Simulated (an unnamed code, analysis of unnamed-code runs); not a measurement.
# Migration in LaScO3 (Pnma): V_O hop (2.9 Å), charge 0, part 2 of 2

Aim: the barrier of one jump in LaScO3 (Pnma) at charge 0: V_O hop (2.9 Å). The model is a cell of 40 host atoms with 1 O taken out; O is the atom that moves.

unnamed code; plane-wave PAW DFT, PBE; nudged elastic band between two relaxed defect structures.

So far, barrier forward (eV): step 4 (nudged elastic band, charge 0) 1.49.

## (6) Saddle search from image 1

A minimum-mode search from an image of the band needs no end points, and checks the top by another method.

This step: plane-wave PAW DFT, PBE; minimum-mode saddle search in a defect supercell, started from an image of the band.

q0.saddle/input.yaml reads:

```yaml
crystal:
  lattice:
    - [0.0, 8.14383348, 5.69789441]
    - [5.83496955, 0.0, 5.69789441]
    - [5.83496955, 8.14383348, 0.0]
  atoms:
    - { symbol: La, position: [0.14708712, 0.86542809, 0.09129556] }
    - { symbol: La, position: [0.6688387, 0.35606165, 0.58870943] }
    - { symbol: La, position: [0.35685113, 0.15771144, 0.39167252] }
    - { symbol: La, position: [0.85580462, 0.6505077, 0.89830098] }
    - { symbol: La, position: [0.1384058, 0.3670165, 0.11264776] }
    - { symbol: La, position: [0.63977943, 0.85378585, 0.60970656] }
    - { symbol: La, position: [0.35856336, 0.62648822, 0.40214848] }
    - { symbol: La, position: [0.84612753, 0.14648091, 0.90362331] }
[... 27 atom lines left out ...]
    - { symbol: O, position: [0.2243161, 1.04206265, 0.15718616] }
    - { symbol: O, position: [0.72903995, 0.47373491, 0.72373549] }
    - { symbol: O, position: [0.48163026, 0.22610249, 0.06892315] }
    - { symbol: O, position: [0.99162111, 0.72356706, 0.56674782] }
basis:
  ecutwfc: 420
  xc_grid: 2
hamiltonian:
  xc: pbe
kpoints:
  mp_grid: { grid: [1, 1, 1], shift: [0.25, 0.25, 0.25] }
scf:
  occupations: { method: fixed }
  max_iter: 80
output:
  forces: true
saddle:
  mode_guess:
    - [0.0062, -0.0736, -0.0501]
    - [-0.0334, 0.0418, 0.0541]
[... 2 atom lines left out ...]
    - [0.1623, 0.0127, 0.1348]
[... 5 atom lines left out ...]
    - [0.0312, 0.0459, -0.0161]
[... 2 atom lines left out ...]
    - [0.0054, -0.0551, 0.0307]
    - [0.0397, 0.048, -0.0224]
[... 4 atom lines left out ...]
    - [-0.0212, 0.0077, 0.0188]
[... 5 atom lines left out ...]
    - [-0.1162, -0.2677, -0.1708]
[... 2 atom lines left out ...]
    - [-0.0243, 0.012, 0.0327]
[... 1 atom line left out ...]
    - [-0.0223, 0.0259, 0.0581]
    - [-0.0059, 0.0128, 0.0192]
[... 3 atom lines left out ...]
    - [-0.1908, -0.6633, 0.4991]
[... 1 atom line left out ...]
    - [0.0134, 0.0027, 0.0159]
    - [-0.0205, 0.0142, 0.0307]
  f_tol: 0.05
  max_steps: 30
  order_check: false
  dr2_threshold: 1.0e-08
```

On the command line:

```
$ dft run input.yaml --threads 4 --pin off --max-ram 7536MiB --backend cpu --events-out ev --progress --plain --runs-dir out
```

Elapsed: 6.6 min, on 4 threads of Arm Neoverse V1, shared host; peak memory 1 GiB.

Read from the output:

| Quantity | Value |
| --- | --- |
| free energy | -80213.6873 eV |
| barrier forward | 1.490 eV |
| barrier of band | 1.491 eV |

This gives 1.490 eV against the band's 1.491 eV: both methods end at the same energy.

## (7) Band with another choice: wide smearing

A wide smearing tests how much the barrier leans on the occupations.

This step: plane-wave PAW DFT, PBE; nudged elastic band between two relaxed defect structures.

q0.try0/input.yaml reads:

```yaml
crystal:
  lattice:
    - [0.0, 8.14383348, 5.69789441]
    - [5.83496955, 0.0, 5.69789441]
    - [5.83496955, 8.14383348, 0.0]
  atoms:
    - { symbol: La, position: [0.15823046, 0.86374421, 0.0919072] }
    - { symbol: La, position: [0.65824237, 0.35725112, 0.59144023] }
    - { symbol: La, position: [0.35375123, 0.15399242, 0.39183822] }
    - { symbol: La, position: [0.8580724, 0.64969669, 0.89562792] }
    - { symbol: La, position: [0.13685925, 0.34279776, 0.11276254] }
    - { symbol: La, position: [0.64039811, 0.85576042, 0.60961008] }
    - { symbol: La, position: [0.35053391, 0.63564666, 0.40659388] }
    - { symbol: La, position: [0.84364685, 0.14255275, 0.89957798] }
    - { symbol: Sc, position: [0.25151741, 0.74688401, 0.75157133] }
    - { symbol: Sc, position: [0.74902667, 0.25025365, 0.24763043] }
    - { symbol: Sc, position: [0.24480163, 0.24937875, 0.7503612] }
    - { symbol: Sc, position: [0.75178263, 0.75159254, 0.25002518] }
    - { symbol: Sc, position: [-4.726e-05, 0.50369817, 0.49790858] }
    - { symbol: Sc, position: [0.49992397, -0.00506868, 0.00475255] }
    - { symbol: Sc, position: [0.00288938, -0.00283528, 0.50069079] }
    - { symbol: Sc, position: [0.49873236, 0.49986257, -0.00171465] }
    - { symbol: O, position: [0.30435538, 0.59091243, 0.94588051] }
    - { symbol: O, position: [0.81433948, 0.09509616, 0.43578489] }
    - { symbol: O, position: [0.09258782, 0.30764546, 0.65773513] }
    - { symbol: O, position: [0.59266939, 0.80694111, 0.15681556] }
    - { symbol: O, position: [0.90849697, 0.69559738, 0.34131223] }
    - { symbol: O, position: [0.19520287, 0.9038729, 0.55547178] }
    - { symbol: O, position: [0.69462943, 0.40461006, 0.0549153] }
    - { symbol: O, position: [0.17894858, 0.52059879, 0.77360203] }
    - { symbol: O, position: [0.67453515, 0.02839917, 0.26945446] }
    - { symbol: O, position: [0.03153672, 0.17762205, 0.0282954] }
    - { symbol: O, position: [0.52683283, 0.67215001, 0.52565093] }
    - { symbol: O, position: [0.28208973, 0.51461435, 0.28031022] }
    - { symbol: O, position: [0.77172807, 0.02938935, 0.77121401] }
    - { symbol: O, position: [0.02955689, 0.27151921, 0.42763476] }
    - { symbol: O, position: [0.52160047, 0.7730973, 0.92817361] }
    - { symbol: O, position: [0.3215124, 0.97279864, 0.72854774] }
    - { symbol: O, position: [0.82205627, 0.47835171, 0.222862] }
    - { symbol: O, position: [0.47900454, 0.32219405, 0.47932208] }
    - { symbol: O, position: [0.96953699, 0.82687947, 0.96827728] }
    - { symbol: O, position: [0.22230273, 0.98807009, 0.21748603] }
    - { symbol: O, position: [0.72443876, 0.47562065, 0.72224349] }
    - { symbol: O, position: [0.47818598, 0.22305248, 0.07021196] }
    - { symbol: O, position: [0.98196314, 0.72217333, 0.57438033] }
basis:
  ecutwfc: 420
  xc_grid: 2
hamiltonian:
  xc: pbe
kpoints:
  mp_grid: { grid: [1, 1, 1], shift: [0.25, 0.25, 0.25] }
scf:
  occupations: { method: gaussian, width: 0.2 }
  max_iter: 80
output:
  forces: true
neb:
  images: 3
  f_tol: 0.03
  climbing: true
  initial_path: idpp
  max_iterations: 30
  order_check: false
  final_atoms:
    - { symbol: La, position: [0.15600583, 0.85730727, 0.09185849] }
    - { symbol: La, position: [0.65369034, 0.35781479, 0.59465003] }
[... 2 atom lines left out ...]
    - { symbol: La, position: [0.13981987, 0.35107372, 0.10592588] }
[... 5 atom lines left out ...]
    - { symbol: Sc, position: [0.25085925, 0.24823003, 0.74949055] }
[... 2 atom lines left out ...]
    - { symbol: Sc, position: [0.50394479, 0.00248562, -0.00248508] }
    - { symbol: Sc, position: [-0.00043087, -0.00085234, 0.50366542] }
[... 4 atom lines left out ...]
    - { symbol: O, position: [0.59157651, 0.80826914, 0.15767328] }
[... 5 atom lines left out ...]
    - { symbol: O, position: [0.028612, 0.17145089, 0.02779113] }
[... 2 atom lines left out ...]
    - { symbol: O, position: [0.77511494, 0.01787774, 0.77449941] }
[... 1 atom line left out ...]
    - { symbol: O, position: [0.5156854, 0.7772342, 0.92961223] }
    - { symbol: O, position: [0.32480389, 0.97150501, 0.7298972] }
[... 3 atom lines left out ...]
    - { symbol: O, position: [0.40520258, 1.19066832, -0.15414577] }
[... 1 atom line left out ...]
    - { symbol: O, position: [0.4851842, 0.22264182, 0.06925528] }
    - { symbol: O, position: [0.98377406, 0.72241723, 0.57052297] }
```

Elapsed: 4.6 min, on 4 threads; peak memory 2.5 GiB.

The run converged with other settings, drawn as a test and not checked for convergence; the results below rest on the first set.

What was changed: wide smearing.

Its highest image lies 1.49 eV above the start; the sound band gave 1.49 eV.

Here the change did no harm: 1.486 eV against the band's 1.491 eV.

## (8) Results

```
barrier forward                         : 1.49 eV
barrier backward                        : 1.81 eV
end less start                          : -0.32 eV
hop length                              : 2.86 Å
band iterations, as the log counts them : 11
saddle search from image 1              : 1.49 eV
```

**Reading.** The top of the band lies 1.49 eV above the start and 1.81 eV above the end. The ends differ by 0.32 eV, so they aren't like places or like states; the smaller barrier is only the way out of the higher one. With an assumed prefactor of 1e13 per second it gives one hop a second along this one path at about 580 K; whether such hops link up through the crystal wasn't checked. At the top O36 stands 1.95 Å from its nearest Sc, 0.14 Å closer than at the start. Limits: one k-point off the zone centre stands for the whole zone; periodic copies of the defect are only 8.2 Å apart; spin–orbit coupling, which can matter with heavy atoms, is left out.

[Logs are printed without paths, hosts, clocks, repeated set-up lines and the standing remarks that a program may print on its own settings, such as how far it seeks lower states.]

[Hosts, paths, dates, database ids (printed as entryN), source tags and the programs' standing remarks are cut or masked in the printed files.]
